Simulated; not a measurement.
# Cl_i (8-fold void) (0) in a 54-atom cell of NaCl (Fm-3m), part 2 of 2

One charge state (0) of a self-interstitial in NaCl (Fm-3m), run in a cell of 54 host atoms with 1 Cl put in.

Plane-wave PAW DFT, PBEsol and r2SCAN; relaxation and single points of a defect supercell.

So far: Set-up; Relaxation, PBEsol.

### 3. Single point

Level of this step: plane-wave PAW DFT, PBEsol; single point of a neutral defect supercell on the structure relaxed with PBEsol; PAW set soft_1.

The relaxed structure is kept and the sampling changed to a 2×2×2 shifted mesh. This run also reports how far each state near the gap is spread, and the spin density at the nuclei.

The sampling is now a 2×2×2 shifted mesh.

q0_M1.point/input.yaml

```yaml
crystal:
  checkpoint: "../q0_M1.relax.run"
  host: checkpoint
basis:
  ecutwfc: 420
  xc_grid: 2
hamiltonian:
  xc: pbesol
  pseudopotentials: { kind: paw, paw: { folder: soft_1 }, xc_functional: pbe }
kpoints:
  mp_grid: { grid: [2, 2, 2], shift: [0.5, 0.5, 0.5] }
magnetization:
  spin_polarized: true
  initial_magnetization: 1
  spin_locking: { lock_magnetization: hard }
scf:
  occupations: { method: fermi_dirac, width: 0.01 }
  max_iter: 100
output:
  forces: true
  eigenvalues: true
  charged_corrections:
    epsilon: 2.56
    static_epsilon: 6.02
    defect_position: [0.25, 0.25, 0.916667]
  eigenstates: { localisation: true }
  populations: true
  efg: {}
checkpoint:
  read: "../q0_M1.relax.run"
  write: "../q0_M1.point.run"
  compress: false
  write_wavefunctions: false
  write_every: 100000
```

Launch:

```
> dft run input.yaml --threads 4 --pin off --max-ram 7536MiB --backend cpu --events-out ev --progress --plain --runs-dir out
```

Numbers of over 12 decimals in the logs are rounded to 6 here.

The log of the run:

```text
[...]
crystal.checkpoint: the structure is that of <dir>, a `relax` run, at its step 16: its result, under pbesol at a charge of 0 e; 55 atoms read, 0 with a starting moment; crystal.structure_sha256 for this input is
[...]
Crystal: 55 atoms, lattice volume = 1186.628 Å³
Basis set: ecut = 420 eV, 23289 PW (Γ), exchange–correlation on 160×160×160 points (8 copies of the dense FFT grid, shifted against one another)
Bands: 275, of which v1, the nominal top of the filled ones, is band 220 counted from 1 (219 counted from 0)
Symmetry: 1 space group operations
[...]
k-points: 4 of 8 (time reversal used)
[...]
Stability of the state it starts from, as read at its close in the collinear treatment: not read negative (Ritz values of 1 − χ₀K, real part plus size of imaginary part, from 1.0 to 1.2, by its mixing steps under no symmetry); [...]
Starting moments: Σ|m| = 1 μB on 55 of 55 sites; this step starts from the density that it was given
[...]
iter 1 solved again at ethr=5.00e-6 eV; its pass at ethr=3.10e-3 eV (dr2=2.20e-2 eV) is discarded
[...]
SCF iter   8: F=-69646.721247 eV  HF=-69646.721247 eV  |F-HF|=6.84e-10  |Δ(HF+E_count)|=   2.10e-9  Δρ=1.71e-7 (↑1.62e-7 ↓1.71e-7)  dr2=1.36e-9  dr2_m=2.73e-11  M=1.000 μB ∫|m|=1.069 μB  ethr=5.64e-12  ⟨swp⟩=4.0  Hψ=4887  notcnv=0
SCF 1 converged in 8 iterations: F = -69646.721247 eV  dr2 = 1.36e-9
[...]
SCF converged after 8 iterations
[...]
Magnetization: 1.0000 μB (220.0000 up, 219.0000 down)
Absolute magnetization: 1.0689 μB (∫|ρ↑−ρ↓|, with the PAW one-centre terms)
[...]
Per-site moments (μB) at R_I (Å): [(-7.1093005146981735e-6, 1.136069), (5.595404620922253e-6, 1.136878), (-7.256515316586777e-6, 1.136878), [... 52 left out ...]
Free energy (F): -69646.721247 eV
[...]
Internal energy: -69646.721247 eV  (E = F + TS)
E sigma→0 (E₀):  -69646.721247 eV
Fermi energy:    3.078870 (↑ 4.786580, ↓ 2.540334) eV
[...]
--- Forces (eV/Å), atoms counted from 1 ---
  atom   1  Na    -0.00107687     0.00096437    -0.00196209
  atom   2  Cl    -0.00291789    -0.00040663     0.00014282
  [... 3 atoms left out ...]
  atom   6  Cl     0.00024286     0.00625037     0.00344513
  atom   7  Na     0.00330554    -0.00286184     0.01327784
  [... 4 atoms left out ...]
  atom  12  Cl    -0.07010705     0.07004175    -0.00010753
  [... 6 atoms left out ...]
  atom  19  Na     0.00128910    -0.00093098    -0.01780998
  [... 4 atoms left out ...]
  atom  24  Cl     0.15264998    -0.15254515    -0.00099947
  atom  25  Na     0.01280574    -0.00603455    -0.00148956
  [... 3 atoms left out ...]
  atom  29  Na     0.00609998    -0.01293760     0.00175319
  [... 17 atoms left out ...]
  atom  47  Na     0.00035681    -0.00066621     0.01774438
  [... 7 atoms left out ...]
  atom  55  Cl    -0.17042672     0.17022163     0.00084645
  max |Σ_I F_I| component: 6.43e-6 eV/Å
--- PAW observables at the nuclei: V_zz in 10²¹ V/m², potentials from the cell's mean, atoms counted from 1 ---
  [... 2 lines on atoms farther from the defect left out ...]
  atom   2  Cl V_zz =    -1.109898   η = 0.3330   by run symmetry: allowed
            electrostatic potential = -1772.834543 V   contact ρ = 24195.796211 e/Å³   contact ρ_s (e/Å³): all electrons -0.005196, valence -0.005227
  [... 6 lines on atoms farther from the defect left out ...]
  atom   6  Cl V_zz =    -1.110886   η = 0.3318   by run symmetry: allowed
[...]
atom   7  Na V_zz =    +0.080991   η = 0.9737   by run symmetry: allowed
[...]
atom  12  Cl V_zz =    -0.901631   η = 0.7805   by run symmetry: allowed
[...]
atom  19  Na V_zz =    -0.125616   η = 0.1375   by run symmetry: allowed
[...]
atom  24  Cl V_zz =   +17.720824   η = 0.0623   by run symmetry: allowed
[...]
atom  25  Na V_zz =    -0.989792   η = 0.2430   by run symmetry: allowed
[...]
atom  29  Na V_zz =    -0.989561   η = 0.2430   by run symmetry: allowed
[...]
atom  47  Na V_zz =    -0.124823   η = 0.1280   by run symmetry: allowed
[...]
atom  55  Cl V_zz =   +16.465993   η = 0.0466   by run symmetry: allowed
[...]
--- Band table (eV; the first three rows and the last of 8) ---
[...]
[... further k-points left out ...]
--- Löwdin populations: 55 sites ---
  site symbol       q [e]    m [muB]
     0     Na      8.3148    -0.0000
     1     Cl      7.6474     0.0002
  [... 3 atoms left out ...]
     5     Cl      7.6474     0.0002
     6     Na      8.3112    -0.0003
  [... 4 atoms left out ...]
    11     Cl      7.5914     0.0960
  [... 6 atoms left out ...]
    18     Na      8.3056    -0.0014
  [... 4 atoms left out ...]
    23     Cl      7.3678     0.4052
    24     Na      8.3145    -0.0011
  [... 3 atoms left out ...]
    28     Na      8.3145    -0.0011
  [... 17 atoms left out ...]
    46     Na      8.3055    -0.0014
  [... 7 atoms left out ...]
    54     Cl      7.3826     0.3852
  spilling = 0.002474 (of n_electrons = 439.000000)
```

Elapsed: 77 s, on 4 threads of Intel Xeon 6975P-C (Granite Rapids), shared host; peak memory 6 GiB; 4.9 min of CPU time.

Reading the cycles: dr2 is the Hartree energy of the density residual (eV), the measure of convergence; HF is the Harris–Foulkes estimate of the energy, which meets the free energy F at convergence.

Under PBEsol at a 2×2×2 shifted mesh the largest force component on this structure is 0.17 eV/Å, so it isn't at rest in these settings.

States next to the filling edge at the first k-point, on the run's own zero (eigenstates.tsv). The participation number counts the atoms that a state is spread over, of 55; bands count from 0.

| spin | band | energy (eV) | occupation | participation | largest share on | share |
| --- | --- | --- | --- | --- | --- | --- |
| down | 213 | 1.190 | 1.00 | 21.6 | Cl48 | 0.10 |
| down | 214 | 1.204 | 1.00 | 15.4 | Cl12 | 0.13 |
| down | 215 | 1.223 | 1.00 | 9.4 | Cl24 | 0.21 |
| down | 216 | 1.262 | 1.00 | 24.3 | Cl16 | 0.06 |
| down | 217 | 1.333 | 1.00 | 18.2 | Cl2 | 0.09 |
| down | 218 | 1.520 | 1.00 | 5.9 | Cl24 | 0.29 |
| down | 219 | 3.560 | 0.00 | 3.6 | Cl24 | 0.35 |
| down | 220 | 6.627 | 0.00 | 53.1 | Na39 | 0.02 |
| down | 221 | 7.846 | 0.00 | 53.5 | Na39 | 0.02 |
| down | 222 | 8.280 | 0.00 | 51.1 | Cl32 | 0.03 |
| down | 223 | 8.325 | 0.00 | 50.0 | Cl12 | 0.03 |
| up | 214 | 1.172 | 1.00 | 18.7 | Cl48 | 0.08 |
| up | 215 | 1.178 | 1.00 | 28.6 | Cl18 | 0.05 |
| up | 216 | 1.248 | 1.00 | 23.8 | Cl18 | 0.06 |
| up | 217 | 1.314 | 1.00 | 19.8 | Cl2 | 0.08 |
| up | 218 | 1.418 | 1.00 | 7.1 | Cl24 | 0.24 |
| up | 219 | 2.943 | 1.00 | 4.0 | Cl24 | 0.31 |
| up | 220 | 6.623 | 0.00 | 53.1 | Na39 | 0.02 |
| up | 221 | 7.843 | 0.00 | 53.5 | Na39 | 0.02 |
| up | 222 | 8.278 | 0.00 | 51.0 | Cl32 | 0.03 |
| up | 223 | 8.317 | 0.00 | 50.0 | Cl12 | 0.03 |
| up | 224 | 8.326 | 0.00 | 50.3 | Cl54 | 0.03 |

Under PBEsol at the first k-point of a 2×2×2 shifted mesh, the highest filled state is spin up, spread over 4 of 55 atoms, and the lowest empty one, 0.62 eV above it, is spin down, spread over 4 of 55 atoms.

Löwdin populations of the atoms near the centre, and their excess over far atoms of the same element, which can also hold differences between inequivalent host sites (the log counts sites from 0):

| atom | distance from the centre (Å) | electrons | excess |
| --- | --- | --- | --- |
| Cl55 | 1.55 | 7.383 | -0.259 |
| Na19 | 2.31 | 8.306 | -0.009 |
| Na7 | 2.44 | 8.311 | -0.003 |
| Cl6 | 2.49 | 7.647 | 0.006 |
| Cl2 | 2.49 | 7.647 | 0.006 |
| Cl12 | 2.63 | 7.591 | -0.050 |
| Na29 | 2.72 | 8.314 | 0.000 |
| Na25 | 2.72 | 8.314 | 0.000 |

The largest moments in the atoms' spheres: Cl24 0.34, Cl55 0.33, Cl54 0.11, Cl12 0.09, Na13 0.00, Na17 0.00 μB.

Isotropic hyperfine couplings from the contact spin densities (Fermi contact term with core polarisation, no dipolar part), the largest:

| atom | isotope | distance from the centre (Å) | contact spin density (e/Å³) | A (MHz) |
| --- | --- | --- | --- | --- |
| Cl55 | 35Cl | 1.55 | 0.654 | 42.5 |
| Cl24 | 35Cl | 3.57 | 0.572 | 37.2 |
| Cl54 | 35Cl | 5.86 | 0.478 | 31.1 |
| Cl12 | 35Cl | 2.63 | 0.409 | 26.6 |
| Na13 | 23Na | 4.70 | 0.0144 | 2.5 |
| Na17 | 23Na | 4.70 | 0.0144 | 2.5 |
| Na47 | 23Na | 4.44 | -0.0104 | -1.8 |
| Na19 | 23Na | 2.31 | -0.0104 | -1.8 |
| Na37 | 23Na | 4.91 | -0.00839 | -1.5 |
| Na41 | 23Na | 4.91 | -0.00837 | -1.5 |

### 4. Single point on the relaxed structure, r2SCAN

r2SCAN on the same structure is run to see how far the result rests on the functional, though not on the errors that semilocal functionals share; the sampling changes too, to one point at (¼, ¼, ¼), so differences hold both changes. This run also reports how far each state near the gap is spread, and the spin density at the nuclei.

The sampling is now one point at (¼, ¼, ¼).

q0_M1.r2scan/input.yaml

```yaml
crystal:
  checkpoint: "../q0_M1.relax.run"
  host: checkpoint
basis:
  ecutwfc: 500
  xc_grid: 2
hamiltonian:
  xc: r2scan
  pseudopotentials: { kind: paw, paw: { folder: soft_1 } }
kpoints:
  mp_grid: { grid: [1, 1, 1], shift: [0.25, 0.25, 0.25] }
magnetization:
  spin_polarized: true
  initial_magnetization: 1
  spin_locking: { lock_magnetization: hard }
scf:
  occupations: { method: fermi_dirac, width: 0.01 }
  max_iter: 100
output:
  forces: true
  eigenvalues: true
  charged_corrections:
    epsilon: 2.56
    static_epsilon: 6.02
    defect_position: [0.25, 0.25, 0.916667]
  eigenstates: { localisation: true }
  populations: true
  efg: {}
  band_densities: [{ bands: [v1, v1] }, { bands: [c1, c1] }]
  write_density: true
  write_potential: true
  volumetric_format: npy
checkpoint:
  write: "../q0_M1.r2scan.run"
  compress: false
  write_wavefunctions: false
  write_every: 100000
```

The log of the run:

```text
[...]
Warning: This run holds its total moment fixed (magnetization.spin_locking.lock_magnetization: hard) and mixes its density by anderson or broyden (scf.mixing.algorithm, typed or taken by auto). [...]
[...]
Crystal: 55 atoms, lattice volume = 1186.628 Å³
Basis set: ecut = 500 eV, 30155 PW (Γ), exchange–correlation on 180×180×180 points (8 copies of the dense FFT grid, shifted against one another)
Bands: 275, of which v1, the nominal top of the filled ones, is band 220 counted from 1 (219 counted from 0)
Symmetry: 1 space group operations
[...]
k-points: 1
[...]
Starting moments: Σ|m| = 1 μB on 2 of 55 sites
[...]
--- Band table (eV) ---
[...]
--- Löwdin populations: 55 sites ---
  site symbol       q [e]    m [muB]
     0     Na      8.2946    -0.0000
     1     Cl      7.6727    -0.0002
  [... 3 atoms left out ...]
     5     Cl      7.6732    -0.0002
     6     Na      8.2913    -0.0006
  [... 4 atoms left out ...]
    11     Cl      7.6052     0.1108
  [... 6 atoms left out ...]
    18     Na      8.2853    -0.0018
  [... 4 atoms left out ...]
    23     Cl      7.3887     0.4041
    24     Na      8.2956    -0.0017
  [... 3 atoms left out ...]
    28     Na      8.2956    -0.0017
  [... 17 atoms left out ...]
    46     Na      8.2853    -0.0018
  [... 7 atoms left out ...]
    54     Cl      7.4044     0.3835
  spilling = 0.002144 (of n_electrons = 439.000000)
--- Band densities, each state counted as filled ---
  window                                       electrons  max residual (eV)  cut levels
  bands: [v1, v1]                    1.000000 + 1.000000             1.1e-4           0
  bands: [c1, c1]                    1.000000 + 1.000000             4.6e-4           0
[key lines of the parts left out:]
SCF converged after 15 iterations
Magnetization: 1.0000 μB (220.0000 up, 219.0000 down)
Free energy (F): -70642.384579 eV
Fermi energy:    3.086513 (↑ 4.885599, ↓ 2.410397) eV
```

Wall time 60 s (4 threads); peak memory 4.7 GiB; 3.8 min of CPU time.

Under r2SCAN at one point at (¼, ¼, ¼) the largest force component on this structure is 0.08 eV/Å.

Under r2SCAN at one point at (¼, ¼, ¼), the highest filled state is spin up, spread over 4 of 55 atoms, and the lowest empty one, 1.05 eV above it, is spin down, spread over 3 of 55 atoms.

The largest moments in the atoms' spheres: Cl24 0.35, Cl55 0.34, Cl54 0.13, Cl12 0.11, Na47 0.00, Na19 0.00 μB.

Contact couplings A = (2/3) μ0 ge μB gN μN ρs / (2S h), for each element's most abundant magnetic isotope:

| atom | isotope | distance from the centre (Å) | contact spin density (e/Å³) | A (MHz) |
| --- | --- | --- | --- | --- |
| Cl55 | 35Cl | 1.55 | 1.17 | 76.0 |
| Cl24 | 35Cl | 3.57 | 1.12 | 73.0 |
| Cl54 | 35Cl | 5.86 | 0.567 | 36.8 |
| Cl12 | 35Cl | 2.63 | 0.472 | 30.7 |
| Na37 | 23Na | 4.91 | -0.0150 | -2.6 |

Spin density in the ac plane at fractional y = 0.250, through the centre, with atoms of Cl within 0.45 Å of it.

Ten even steps from '0' (-0.01 e/Å³) to '9' (0.22 e/Å³), each cell a mean:
```
000000000000000000000000000000000
000000000000000000000000000000000
000000000000022100000000000000000
000000000000059510000000000000000
000000000000039820000000000000000
000000000000002310000000000000000
000000000000000000000000000000000
000000000000000000000000000000000
000000000000000000000000000000000
000000000000000000000000000000000
000000000000000000000000000000000
000000000000000000000000000000000
000000000000000000000000000000000
000000000000000000000000000000000
000000000000000000000000000000000
000000000000000000000000000000000
000000000000000000000000000000000
000000000000000000000000000000000
000000000000000000000000000000000
000000000000000000000000000000000
000000000000000000000000000000000
000000000000000000000000000000000
000000000000000000000000000000000
000000000000000000000000000000000
```
Columns run along a (11.9 Å), rows up along c (11.9 Å). Atoms in or near the plane, at fractional coordinates: Cl at (0.39, 0.83).

From the caveats of place-levels on the PBEsol run of this state at a 2×2×2 shifted mesh, each cut to its opening words:

- charge 0 (1 μB): its alignment with the host at atomic sites is doubtful: a part of the defect, Cl at [0.6087, 0.0553, 0.8348], stands 3.57 Å off the defect's place or the [...]
- charge 0 (1 μB): its alignment with the host at atomic sites is doubtful: the mean over the far sites moves by +0.0607 eV from their farther parts to their nearer, more than [...]
- charge 0 (1 μB): its displacements don't fall off away from the defect: farther atoms stand 0.083 Å off the host's places

### 5. Results

* charge: 0
* total moment: 1.00 μB, locked in the input
* energy gained in the first finished relaxation of this state as set up: 3.89 eV, from the start as set up
* largest displacement from the places given at the start (PBEsol): 1.55 Å
* neighbours of Cl55 (PBEsol): Na 2.51, Na 2.51, Cl 2.58, Na 2.89, Na 2.90, Cl 2.96 Å
* highest filled state at the first k-point (PBEsol, 2×2×2 shifted mesh): spin up, spread over 4 of 55 atoms
* lowest empty state at the first k-point (PBEsol, 2×2×2 shifted mesh): 0.62 eV above it, spin down, spread over 4 of 55 atoms
* largest moment in an atom's sphere (PBEsol, 2×2×2 shifted mesh): 0.34 μB on Cl24; 1 other comes within a tenth of that
* highest filled state at the first k-point (r2SCAN, one point at (¼, ¼, ¼)): spin up, spread over 4 of 55 atoms
* lowest empty state at the first k-point (r2SCAN, one point at (¼, ¼, ¼)): 1.05 eV above it, spin down, spread over 3 of 55 atoms
* largest moment in an atom's sphere (r2SCAN, one point at (¼, ¼, ¼)): 0.35 μB on Cl24; 1 other comes within a tenth of that
* largest contact hyperfine coupling (r2SCAN, one point at (¼, ¼, ¼)): 76 MHz (35Cl, Cl55)

In words: At charge 0 the cell relaxes by 3.89 eV from its start (a figure that depends in part on that start) in its first finished relaxation; after the last one (PBEsol) atoms stand up to 1.55 Å from the places given at the start; at the first k-point (PBEsol, 2×2×2 shifted mesh) the highest filled state is spread over 4 of 55 atoms and the lowest empty one lies 0.62 eV above it. place-levels (PBEsol) holds charge 0 at 1 μB, and puts (+1/0) at 1.48 eV and (0/−1) at 2.28 eV above the valence top, with a gap of 5.01 eV. The energy fell by 3.893 eV from the randomly displaced start; against the sites as typed, Cl55 ends farthest off, by 1.55 Å. Cl55 ends 1.55 Å from where it was put, so the defect's name tells the start alone. Under PBEsol at a 2×2×2 shifted mesh the largest force component on this structure is 0.17 eV/Å, so it isn't at rest in these settings. What this leaves open (PBEsol results): PBEsol makes the gap too small and tends to spread out bound carriers; force components of up to 0.17 eV/Å remain in a run at the final settings.

[Logs are printed without paths, hosts, clocks, repeated set-up lines and the standing remarks that a program may print on its own settings, such as how far it seeks lower states.]

[Hosts, paths, dates, database ids (printed as entryN), source tags and the programs' standing remarks are cut or masked in the printed files.]

[A defect's name tells the site on which it was built; relaxed atoms can leave that site.]

[For some hosts the program warned that the k-mesh of the response run may be too coarse for force constants and the static dielectric constant; such warnings are not shown here.]
